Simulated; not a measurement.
# Carriers in SnO2, part 3 of 4

Wanted: the gap, valleys, effective masses and constant-relaxation-time transport of SnO2.

DFT PBEsol, scalar-relativistic, plane waves, PAW; PAW set soft_1.

So far, gap on the ground-state mesh (eV): step 2 (a first look on a coarse mesh) 2.08; step 3 (relaxing cell and atoms, k-mesh 9×9×2, smearing width 0.02 eV) 2.61. The relaxed cell has a = 3.191, c = 12.401 Å (conventional setting).

## (5) Tighter thresholds

The runs that follow take small differences, which need a base closer to rest than an ordinary relaxation gives.

Input file input.yaml:

```yaml
crystal:
  lattice:
    - [3.1914010177, 0.0, 0.0]
    - [-1.5957005089, 2.763834355, 0.0]
    - [0.0, 0.0, 12.4014007039]
  atoms:
    - { symbol: Sn, position: [0.0, 0.0, 0.5] }
    - { symbol: Sn, position: [0.0, 0.0, 0.0] }
    - { symbol: O, position: [0.6666666667, 0.3333333333, 0.4189321298] }
    - { symbol: O, position: [0.6666666667, 0.3333333333, 0.0810678702] }
    - { symbol: O, position: [0.3333333333, 0.6666666667, 0.5810678702] }
    - { symbol: O, position: [0.3333333333, 0.6666666667, 0.9189321298] }
kpoints:
  mp_grid: { grid: [9, 9, 2] }
hamiltonian:
  xc: pbesol
  pseudopotentials: { kind: paw, paw: { folder: soft_1 }, xc_functional: pbe }
scf:
  occupations: { method: fixed }
output:
  forces: true
  stress: true
  eigenvalues: true
  write_density: true
  write_potential: true
  elf: true
  volumetric_format: npy
basis:
  ecutwfc: 600.0
relax:
  adjacent_minimum: "off"
  f_tol: 0.001
  max_steps: 60
  cell: { stress_tol: 0.01 }
```

The run is started by

```sh
dft run input.yaml --threads 4 --pin off --max-ram 16384MiB --backend cpu --events-out ev --progress --plain --runs-dir out
```

Numbers of over 12 decimals in the logs are rounded to 6 here.

The program printed:

```text
[...]
Crystal: 6 atoms, lattice volume = 109.387 Å³
Basis set: ecut = 600 eV, 3661 PW (Γ), exchange–correlation on 54×54×200 points (8 copies of the dense FFT grid, shifted against one another)
Bands: 32, of which v1, the nominal top of the filled ones, is band 26 counted from 1 (25 counted from 0)
Symmetry: 24 space group operations
[...]
k-points: 24 of 162
[...]
SCF iter   1: F=—  HF=-14142.849872 eV  |F-HF|=—  |Δ(HF+E_count)|=         —  Δρ=5.19e-2  dr2=2.51e0  ethr=3.10e-3  ⟨swp⟩=4.1  Hψ=3136  notcnv=0  defer=95
[...]
SCF iter   8: F=-14142.171002 eV  HF=-14142.171002 eV  |F-HF|=3.90e-8  |Δ(HF+E_count)|=   3.56e-6  Δρ=4.92e-6  dr2=2.44e-8  ethr=1.92e-10  ⟨swp⟩=20.6  Hψ=7943  notcnv=0
SCF 1 converged in 8 iterations: F = -14142.171002 eV  dr2 = 2.44e-8
[...]
relax step   1: F+E_penalty+E_count = -14142.17100180 eV  Δ(F+E_penalty+E_count) = +0.000e0 eV  max|allowed force component| = 2.406e-4 eV/Å  Δτ_max = 0.0000 Å  P = +0.008 GPa  Ω = 109.387 Å³  (8 SCF iters, dr2 threshold 1.00e-7 eV, accepted)
Crystal: 6 atoms, lattice volume = 109.423 Å³
[...]
SCF iter   5: F=-14142.171002 eV  HF=-14142.171002 eV  |F-HF|=4.57e-10  |Δ(HF+E_count)|=   4.97e-9  Δρ=4.38e-7  dr2=1.98e-10  ethr=1.00e-12  ⟨swp⟩=10.4  Hψ=6186  notcnv=0
SCF 2 converged in 5 iterations: F = -14142.171002 eV  dr2 = 1.98e-10
[...]
relax step   2: F+E_penalty+E_count = -14142.17100151 eV  Δ(F+E_penalty+E_count) = +2.871e-7 eV  max|allowed force component| = 9.731e-5 eV/Å  Δτ_max = 0.0003 Å  P = +0.003 GPa  Ω = 109.423 Å³  energy of the carried Pulay correction = -2.392e-6 eV  (5 SCF iters, dr2 threshold 3.21e-10 eV, accepted)
Crystal: 6 atoms, lattice volume = 110.876 Å³
Basis set: ecut = 600 eV, 3699 PW (Γ), exchange–correlation on 54×54×200 points (8 copies of the dense FFT grid, shifted against one another)
[...]
SCF iter   8: F=-14142.170913 eV  HF=-14142.170913 eV  |F-HF|=5.46e-11  |Δ(HF+E_count)|=   1.69e-9  Δρ=1.77e-7  dr2=3.71e-11  ethr=1.00e-12  ⟨swp⟩=15.9  Hψ=6124  notcnv=0
SCF 3 converged in 8 iterations: F = -14142.170913 eV  dr2 = 3.71e-11
relax step   3: F+E_penalty+E_count = -14142.17091309 eV  Δ(F+E_penalty+E_count) = +8.842e-5 eV  max|allowed force component| = 2.625e-3 eV/Å  Δτ_max = 0.0127 Å  P = -0.097 GPa  Ω = 110.876 Å³  energy of the carried Pulay correction = -9.592e-5 eV  (8 SCF iters, dr2 threshold 2.88e-10 eV, accepted)
[...]
relax step   4: F+E_penalty+E_count = -14142.17097047 eV  Δ(F+E_penalty+E_count) = -5.738e-5 eV  max|allowed force component| = 3.040e-3 eV/Å  Δτ_max = 0.0041 Å  P = -0.049 GPa  Ω = 110.404 Å³  energy of the carried Pulay correction = -6.550e-5 eV  (5 SCF iters, dr2 threshold 4.82e-8 eV, accepted)
[...]
relax step   5: F+E_penalty+E_count = -14142.17097555 eV  Δ(F+E_penalty+E_count) = -5.080e-6 eV  max|allowed force component| = 1.434e-3 eV/Å  Δτ_max = 0.0007 Å  P = -0.022 GPa  Ω = 110.460 Å³  energy of the carried Pulay correction = -6.882e-5 eV  (4 SCF iters, dr2 threshold 1.10e-8 eV, accepted)
[...]
relax step   6: F+E_penalty+E_count = -14142.17096552 eV  Δ(F+E_penalty+E_count) = +1.003e-5 eV  max|allowed force component| = 6.740e-5 eV/Å  Δτ_max = 0.0024 Å  P = +0.001 GPa  Ω = 110.715 Å³  energy of the carried Pulay correction = -8.490e-5 eV  (6 SCF iters, dr2 threshold 2.26e-9 eV, accepted)
[...]
relax step   7: F+E_penalty+E_count = -14142.17094884 eV  Δ(F+E_penalty+E_count) = +1.669e-5 eV  max|allowed force component| = 4.754e-4 eV/Å  Δτ_max = 0.0026 Å  P = +0.005 GPa  Ω = 111.004 Å³  energy of the carried Pulay correction = -1.032e-4 eV  (8 SCF iters, accepted)
Basis set: ecut = 600 eV, 3747 PW (Γ), exchange–correlation on 54×54×216 points (8 copies of the dense FFT grid, shifted against one another)
[...]
SCF iter   8: F=-14142.171060 eV  HF=-14142.171060 eV  |F-HF|=3.64e-12  |Δ(HF+E_count)|=  1.09e-11  Δρ=2.16e-8  dr2=5.02e-13  ethr=1.00e-12  ⟨swp⟩=6.5  Hψ=3303  notcnv=0
SCF 8 converged in 8 iterations: F = -14142.171060 eV  dr2 = 5.02e-13
relax step   8: F+E_penalty+E_count = -14142.17105992 eV  Δ(F+E_penalty+E_count) = -1.111e-4 eV  max|allowed force component| = 4.385e-4 eV/Å  Δτ_max = 0.0000 Å  P = +0.005 GPa  Ω = 111.004 Å³  stress off target by 6.12e-3 GPa  SCF on the basis re-selected at this cell (its energy is not comparable with the rows above)  (8 SCF iters)
[...]
SCF converged after 8 iterations
Free energy (F): -14142.171060 eV
[...]
Internal energy: -14142.171060 eV  (E = F + TS)
E sigma→0 (E₀):  -14142.171060 eV
Fermi energy:    2.756276 eV
[...]
--- Forces (eV/Å), atoms counted from 1 ---
  atom   1  Sn     0.00000000    -0.00000000     0.00000000
  atom   2  Sn     0.00000000     0.00000000     0.00000000
  atom   3  O     -0.00000000    -0.00000000    -0.00043847
  atom   4  O     -0.00000000    -0.00000000     0.00043847
  atom   5  O      0.00000000     0.00000000     0.00043847
  atom   6  O     -0.00000000     0.00000000    -0.00043847
  max |Σ_I F_I| component: 3.70e-17 eV/Å
--- Stress (GPa, compression-positive) ---
        0.006119       0.000000       0.000000
        0.000000       0.006119      -0.000000
        0.000000      -0.000000       0.003839
  P = ⅓ Tr σ = 0.0054 GPa (0.054 kbar)
--- Band table (eV; the first three rows and the last of 24) ---
  k-point 0: bands = [... 22 lower, 2.0340, 2.0360, 2.0360, 2.2012, 5.3864, 5.6748, 8.4865, 8.6453, ... 2 higher]
  k-point 1: bands = [... 22 lower, 2.0350, 2.0350, 2.1155, 2.1155, 5.5293, 5.5293, 8.5692, 8.5692, ... 2 higher]
  k-point 2: bands = [... 22 lower, 2.1616, 2.1638, 2.3505, 2.4603, 6.0080, 6.2481, 8.9068, 9.1131, ... 2 higher]
  k-point 23: bands = [... 22 lower, 2.5631, 2.5631, 2.6025, 2.6025, 9.2578, 9.2578, 12.7042, 12.7042, ... 2 higher]
--- Relaxed structure (7 steps of the walk, 7 accepted, 1 SCFs on fresh bases) ---
[...]
cell:  # Å, volume = 111.0044 Å³
    - [3.191419, 2.886769012293353e-11, 0]
    - [-1.595709, 2.763850, 0]
    - [0, 0, 12.584672]
  atoms:
    - { symbol: Sn, position: [0, 0, 0.5] }
    - { symbol: Sn, position: [0, 0, 0] }
    - { symbol: O, position: [0.666667, 0.333333, 0.420114] }
    - { symbol: O, position: [0.666667, 0.333333, 0.079886] }
    - { symbol: O, position: [0.333333, 0.666667, 0.579886] }
    - { symbol: O, position: [0.333333, 0.666667, 0.920114] }
```

The job ended after 20 s (4 threads of Arm Neoverse V1, shared host; peak memory 0.55 GiB; 77 s of CPU time).

Relaxation path:

```csv
step,energy less that of the first step (eV),largest force component (eV/Å),pressure (GPa),volume (Å³)
1,0.0000,0.0002,0.01,109.39
2,0.0000,0.0001,0.00,109.42
3,0.0001,0.0026,-0.10,110.88
4,0.0000,0.0030,-0.05,110.40
5,0.0000,0.0014,-0.02,110.46
6,0.0000,0.0001,0.00,110.72
7,0.0001,0.0005,0.01,111.00
8*,-0.0001,0.0004,0.01,111.00
```

Relaxation steps marked * repeat the geometry before them on a plane-wave basis chosen anew for their cell, so energy and pressure can jump there.

Forces are held to the 24 operations that the run works with; a distortion that breaks them can't arise in this run.

```csv
"conventional cell, symmetrised",before,after,change
a (Å),3.191,3.191,+0.0 %
b (Å),3.191,3.191,+0.0 %
c (Å),12.401,12.585,+1.5 %
volume (Å³/atom),18.23,18.50,+1.5 %
```

The atoms that moved most (Å, as changes of fractional coordinates times the final cell):

```csv
atom,dx,dy,dz,length
O3,0.000,0.000,0.015,0.015
O5,0.000,0.000,-0.015,0.015
O6,0.000,0.000,0.015,0.015
O4,0.000,0.000,-0.015,0.015
```

The relaxed structure:

```xyz
6
Lattice="3.1914 0.0000 0.0000 -1.5957 2.7638 0.0000 0.0000 0.0000 12.5847" Properties=species:S:1:pos:R:3 pbc="T T T"
Sn    0.0000    0.0000    6.2923
Sn    0.0000    0.0000    0.0000
O     1.5957    0.9213    5.2870
O     1.5957    0.9213    1.0053
O     0.0000    1.8426    7.2977
O     0.0000    1.8426   11.5793
```

This step gave:

```yaml
free_energy: -14142.1711 eV
pressure: 0.005359 GPa
volume_per_atom: 18.50 Å³/atom
gap_on_the_ground_state_mesh: 2.630 eV
direct_gap_on_the_ground_state_mesh: 3.185 eV
```

Electrostatic potential energy in the ac plane at fractional y = 0.333, with atoms of O within 0.2 Å of it. With pseudopotentials it is smooth inside the atoms' cores, unlike the true potential.

Ten even steps from '0' (-30 eV) to '9' (11 eV), each cell a mean:
```
6544567788888877
8777788888998888
9988999999999999
9999999999999999
9999999999999999
9999999999999999
9999999999999999
9999999999999999
9999999999999999
8888889999999999
7666677888888888
5433456788888876
6544467775444677
8777788610000058
9999999852111479
9999999999989999
9999999999999999
9999999999999999
9999999999999999
9999999999999999
9999999997667899
8888888720000168
7666677730000267
5433456777777777
```
Columns run along a (3.2 Å; values clipped at the 3rd and 97th percentile), rows up along c (12.6 Å). Atoms in or near the plane, at fractional coordinates: O at (0.67, 0.42), O at (0.67, 0.08).

ELF in the ac plane at fractional y = 0.333, with atoms of O within 0.2 Å of it. It is the smooth field of the valence electrons, not physical close to the nuclei.

Values, 24 rows by 16 columns, each cell a mean:
```
0.20 0.24 0.26 0.26 0.25 0.22 0.18 0.14 0.11 0.12 0.13 0.14 0.13 0.11 0.12 0.16
0.36 0.45 0.50 0.51 0.48 0.40 0.29 0.18 0.09 0.04 0.03 0.03 0.04 0.06 0.13 0.24
0.39 0.51 0.57 0.58 0.53 0.43 0.29 0.16 0.07 0.03 0.01 0.01 0.02 0.04 0.11 0.23
0.20 0.29 0.34 0.35 0.31 0.24 0.15 0.07 0.03 0.01 0.01 0.01 0.01 0.02 0.05 0.11
0.05 0.07 0.09 0.10 0.08 0.06 0.04 0.02 0.01 0.00 0.00 0.00 0.00 0.00 0.01 0.02
0.00 0.00 0.00 0.00 0.00 0.00 0.00 0.00 0.00 0.00 0.00 0.00 0.00 0.00 0.00 0.00
0.01 0.01 0.02 0.02 0.02 0.01 0.01 0.00 0.00 0.00 0.00 0.00 0.00 0.00 0.00 0.01
0.09 0.14 0.17 0.17 0.15 0.11 0.07 0.03 0.01 0.01 0.00 0.00 0.00 0.01 0.02 0.05
0.28 0.39 0.45 0.46 0.42 0.33 0.21 0.11 0.04 0.02 0.01 0.01 0.01 0.03 0.07 0.16
0.41 0.53 0.59 0.60 0.55 0.46 0.32 0.18 0.08 0.03 0.02 0.02 0.02 0.05 0.12 0.26
0.29 0.36 0.40 0.41 0.38 0.33 0.25 0.16 0.09 0.06 0.05 0.04 0.05 0.07 0.12 0.20
0.18 0.20 0.22 0.22 0.21 0.19 0.16 0.15 0.19 0.25 0.30 0.31 0.27 0.21 0.16 0.15
0.20 0.18 0.19 0.19 0.18 0.18 0.25 0.44 0.62 0.71 0.73 0.73 0.72 0.66 0.50 0.30
0.36 0.19 0.13 0.12 0.15 0.28 0.54 0.75 0.79 0.69 0.49 0.45 0.64 0.78 0.78 0.62
0.38 0.15 0.06 0.05 0.11 0.30 0.56 0.75 0.82 0.82 0.78 0.77 0.81 0.83 0.78 0.64
0.20 0.06 0.02 0.02 0.04 0.15 0.34 0.53 0.67 0.75 0.78 0.79 0.76 0.70 0.58 0.41
0.04 0.01 0.00 0.00 0.01 0.03 0.08 0.16 0.24 0.30 0.33 0.34 0.31 0.26 0.19 0.11
0.00 0.00 0.00 0.00 0.00 0.00 0.00 0.01 0.01 0.01 0.02 0.02 0.01 0.01 0.01 0.00
0.01 0.00 0.00 0.00 0.00 0.01 0.02 0.03 0.05 0.06 0.07 0.07 0.07 0.05 0.04 0.02
0.09 0.03 0.01 0.01 0.02 0.06 0.17 0.31 0.42 0.51 0.55 0.56 0.52 0.45 0.35 0.22
0.28 0.09 0.03 0.03 0.06 0.21 0.44 0.64 0.76 0.82 0.84 0.85 0.83 0.78 0.68 0.51
0.41 0.18 0.09 0.08 0.13 0.32 0.60 0.77 0.81 0.75 0.61 0.58 0.71 0.81 0.80 0.67
0.29 0.18 0.15 0.15 0.16 0.23 0.44 0.67 0.77 0.73 0.62 0.60 0.70 0.78 0.72 0.52
0.18 0.19 0.19 0.20 0.19 0.18 0.19 0.29 0.45 0.57 0.63 0.64 0.60 0.49 0.34 0.21
```
Columns run along a (3.2 Å), rows up along c (12.6 Å). Atoms in or near the plane, at fractional coordinates: O at (0.67, 0.42), O at (0.67, 0.08).

Valence density in the ac plane at fractional y = 0.333, with atoms of O within 0.2 Å of it. It is the smooth field of the valence electrons, not physical close to the nuclei.

Ten steps, logarithmic in the rise over the least value, from '0' (0.0 e/Å³) to '9' (7.1 e/Å³), each cell a mean:
```
3445443222222223
3444433211111122
2333322110000011
1111110000000000
0000000000000000
0000000000000000
0000000000000000
0000000000000000
1222211100000001
3344432211000112
3444443221111123
4455443333333333
3444434456776544
3222234579999864
2111123467888653
1000001233444321
0000000000000000
0000000000000000
0000000000000000
0000000011111110
1100012345665432
3211223578999764
3333334578998754
4444443445555443
```
Columns run along a (3.2 Å), rows up along c (12.6 Å). Atoms in or near the plane, at fractional coordinates: O at (0.67, 0.42), O at (0.67, 0.08).

## (6) Bands over the whole zone

A mesh of 18×18×4 points at fixed density shows where the extrema lie and feeds the interpolation.

Input file input.yaml:

```yaml
crystal:
  lattice:
    - [3.1914188699, 0.0, 0.0]
    - [-1.595709435, 2.7638498155, 0.0]
    - [0.0, 0.0, 12.5846724501]
  atoms:
    - { symbol: Sn, position: [0.0, 0.0, 0.5] }
    - { symbol: Sn, position: [0.0, 0.0, 0.0] }
    - { symbol: O, position: [0.6666666667, 0.3333333333, 0.4201144334] }
    - { symbol: O, position: [0.6666666667, 0.3333333333, 0.0798855666] }
    - { symbol: O, position: [0.3333333333, 0.6666666667, 0.5798855666] }
    - { symbol: O, position: [0.3333333333, 0.6666666667, 0.9201144334] }
kpoints:
  mp_grid: { grid: [9, 9, 2] }
  band_path:
    path:
      - [[0.0, 0.0, 0.0], [0.5, 0.0, 0.0], [0.33333333, 0.33333333, 0.0], [0.0, 0.0, 0.0], [0.0, 0.0, 0.5], [0.5, 0.0, 0.5], [0.33333333, 0.33333333, 0.5], [0.0, 0.0, 0.5]]
      - [[0.5, 0.0, 0.5], [0.5, 0.0, 0.0]]
      - [[0.33333333, 0.33333333, 0.5], [0.33333333, 0.33333333, 0.0]]
    npoints: 8
hamiltonian:
  xc: pbesol
  pseudopotentials: { kind: paw, paw: { folder: soft_1 }, xc_functional: pbe }
scf:
  occupations: { method: gaussian, width: 0.01 }
  n_extra_bands: 12
output:
  eigenvalues: true
  boltztrap: { nscf_kmesh: [18, 18, 4] }
basis:
  ecutwfc: 600.0
checkpoint:
  read: start.run
  write: ck
  compress: false
  write_wavefunctions: false
  write_every: 100000
```

The program printed:

```text
Warning: checkpoint.read: basis.xc_grid differs: saved 2, current 1 (points along each axis for each point of the dense box; where the key is left out runs that use forces, runs that use the stress, dielectric runs by a finite field, finite-displacement phonons, runs of phonons.displacement_patterns under a GGA or a meta-GGA, phonons by method: dfpt, dielectric runs by the response, runs on support functions, runs on [...]
[...]
Crystal: 6 atoms, lattice volume = 111.004 Å³
Basis set: ecut = 600 eV, 3747 PW (Γ)
Bands: 38, of which v1, the nominal top of the filled ones, is band 26 counted from 1 (25 counted from 0)
Symmetry: 24 space group operations
[...]
k-points: 24 of 162
[...]
SCF iter   1: F=—  HF=-14142.171176 eV  |F-HF|=—  |Δ(HF+E_count)|=         —  Δρ=1.12e-6  dr2=8.79e-10  ethr=1.23e-7  ⟨swp⟩=4.7  Hψ=7973  notcnv=0
eigensolver tolerance schedule: the retry pair's looser diagonalisation over-reported the residual by 72720.54 of it (diagonalisation noise at an unbounded share of the residual, at the tolerance the schedule requests for it); recorded, not acted on — ethr = c·dr2/N_el stays at c = 1.0e-1
[...]
SCF iter   2: F=-14142.171176 eV  HF=-14142.171176 eV  |F-HF|=2.09e-9  |Δ(HF+E_count)|=   6.94e-7  Δρ=5.78e-7  dr2=8.05e-10  ethr=1.69e-12  ⟨swp⟩=8.1  Hψ=4171  notcnv=0
SCF 1 converged in 2 iterations: F = -14142.171176 eV  dr2 = 8.05e-10
[...]
NSCF: frozen V_eff on 75 k-points
[...]
SCF converged after 2 iterations
Free energy (F): -14142.171176 eV
[...]
Internal energy: -14142.171176 eV  (E = F + TS)
E sigma→0 (E₀):  -14142.171176 eV
Fermi energy:    4.071412 eV
[...]
--- Band table (eV; the first three rows and the last of 24) ---
  k-point 0: bands = [... 22 lower, 2.0340, 2.0360, 2.0360, 2.2012, 5.3865, 5.6748, 8.4865, 8.6453, ... 8 higher]
  k-point 1: bands = [... 22 lower, 2.0350, 2.0350, 2.1156, 2.1156, 5.5293, 5.5293, 8.5692, 8.5692, ... 8 higher]
  k-point 2: bands = [... 22 lower, 2.1616, 2.1639, 2.3505, 2.4603, 6.0081, 6.2481, 8.9069, 9.1132, ... 8 higher]
  k-point 23: bands = [... 22 lower, 2.5631, 2.5631, 2.6025, 2.6025, 9.2578, 9.2578, 12.7042, 12.7042, ... 8 higher]
```

The job ended after 12 s (4 threads; peak memory 0.64 GiB; 46 s of CPU time).

This step gave:

```yaml
free_energy: -14142.1712 eV
```

The electronic bands at the labelled points (eV, zero at the Fermi level of the run; v1 is the highest filled band, c1 the lowest empty one):

```csv
point,v4,v3,v2,v1,c1,c2,c3,c4
Γ,-2.04,-2.04,-2.04,-1.87,1.31,1.60,4.42,4.57
halfway,-1.76,-1.76,-1.56,-1.47,3.41,3.53,5.69,6.08
M,-1.70,-1.69,-1.50,-1.43,4.26,4.30,6.06,6.29
halfway,-1.73,-1.69,-1.41,-1.35,4.75,4.77,7.02,7.25
K,-1.51,-1.51,-1.46,-1.46,5.18,5.19,8.49,8.82
halfway,-2.04,-1.99,-1.48,-1.40,3.85,3.93,6.33,6.77
Γ,-2.04,-2.04,-2.04,-1.87,1.31,1.60,4.42,4.57
halfway,-2.04,-2.04,-2.01,-1.90,1.36,1.56,4.44,4.55
A,-2.04,-2.04,-1.96,-1.96,1.46,1.46,4.50,4.50
halfway,-1.76,-1.76,-1.51,-1.51,3.47,3.47,5.87,5.87
L,-1.70,-1.70,-1.46,-1.46,4.28,4.28,6.17,6.17
halfway,-1.71,-1.71,-1.38,-1.38,4.76,4.76,7.13,7.13
H,-1.51,-1.51,-1.47,-1.47,5.19,5.19,8.63,8.63
halfway,-2.02,-2.02,-1.44,-1.44,3.89,3.89,6.50,6.50
A,-2.04,-2.04,-1.96,-1.96,1.46,1.46,4.50,4.50
jump to L,-1.70,-1.70,-1.46,-1.46,4.28,4.28,6.17,6.17
halfway,-1.70,-1.69,-1.49,-1.44,4.27,4.29,6.09,6.25
M,-1.70,-1.69,-1.50,-1.43,4.26,4.30,6.06,6.29
jump to H,-1.51,-1.51,-1.47,-1.47,5.19,5.19,8.63,8.63
halfway,-1.51,-1.51,-1.47,-1.47,5.19,5.19,8.53,8.76
K,-1.51,-1.51,-1.46,-1.46,5.18,5.19,8.49,8.82
```

The path shows an indirect gap of 2.62 eV (valence top between K and Γ, conduction bottom at Γ). The least direct gap is 3.19 eV.

## (7) Locating the extrema

An extremum need not lie on a mesh point. Small steps around each candidate give slope and curvature, and a Newton step moves towards the true extremum.

input.yaml, the sections that differ from step 6:

```yaml
kpoints:
  mp_grid: { grid: [9, 9, 2] }
output:
  eigenvalues: true
  eigenstates:
    kpoints:
      - [0.222222222, 0.277777778, 0.0]
      - [0.253921685, 0.261928046, 0.0]
      - [0.222222222, 0.305230318, 0.0]
      - [0.222222222, 0.277777778, 0.125]
      - [0.244637127, 0.285982203, 0.0]
      - [0.244637127, 0.247158448, 0.0]
      - [0.244637127, 0.266570325, 0.088388348]
      - [0.244637127, 0.266570325, -0.088388348]
      - [0.222222222, 0.297189655, 0.088388348]
      - [0.222222222, 0.297189655, -0.088388348]
      - [0.190522759, 0.293627509, 0.0]
      - [0.222222222, 0.250325238, 0.0]
      - [0.222222222, 0.277777778, -0.125]
      - [0.199807317, 0.269573353, 0.0]
      - [0.199807317, 0.308397108, 0.0]
      - [0.199807317, 0.28898523, -0.088388348]
      - [0.199807317, 0.28898523, 0.088388348]
      - [0.222222222, 0.2583659, -0.088388348]
      - [0.222222222, 0.2583659, 0.088388348]
# crystal, hamiltonian, scf, basis, checkpoint: as in step 6
```

The program printed:

```text
[...]
Crystal: 6 atoms, lattice volume = 111.004 Å³
Basis set: ecut = 600 eV, 3747 PW (Γ)
Bands: 38, of which v1, the nominal top of the filled ones, is band 26 counted from 1 (25 counted from 0)
Symmetry: 24 space group operations
[...]
k-points: 24 of 162
[...]
SCF iter   2: F=-14142.171176 eV  HF=-14142.171176 eV  |F-HF|=2.09e-9  |Δ(HF+E_count)|=   6.94e-7  Δρ=5.78e-7  dr2=8.05e-10  ethr=1.69e-12  ⟨swp⟩=8.1  Hψ=4171  notcnv=0
SCF 1 converged in 2 iterations: F = -14142.171176 eV  dr2 = 8.05e-10
[...]
SCF converged after 2 iterations
Free energy (F): -14142.171176 eV
[...]
Internal energy: -14142.171176 eV  (E = F + TS)
E sigma→0 (E₀):  -14142.171176 eV
Fermi energy:    4.071412 eV
[...]
--- Band table (eV; the first three rows and the last of 24) ---
  k-point 0: bands = [... 22 lower, 2.0340, 2.0360, 2.0360, 2.2012, 5.3865, 5.6748, 8.4865, 8.6453, ... 8 higher]
  k-point 1: bands = [... 22 lower, 2.0350, 2.0350, 2.1156, 2.1156, 5.5293, 5.5293, 8.5692, 8.5692, ... 8 higher]
  k-point 2: bands = [... 22 lower, 2.1616, 2.1639, 2.3505, 2.4603, 6.0081, 6.2481, 8.9069, 9.1132, ... 8 higher]
  k-point 23: bands = [... 22 lower, 2.5631, 2.5631, 2.6025, 2.6025, 9.2578, 9.2578, 12.7042, 12.7042, ... 8 higher]
```

It took 3.2 s on 4 threads; peak memory 0.52 GiB.

(Continued in part 4 of 4.)

[Launcher and loader lines and one remark on files are left out of these logs.]

[Logs are printed without paths, hosts, clocks, repeated set-up lines and the standing remarks that a program may print on its own settings, such as how far it seeks lower states.]

[Hosts, paths, dates, database ids (printed as entryN), source tags and the programs' standing remarks are cut or masked in the printed files.]
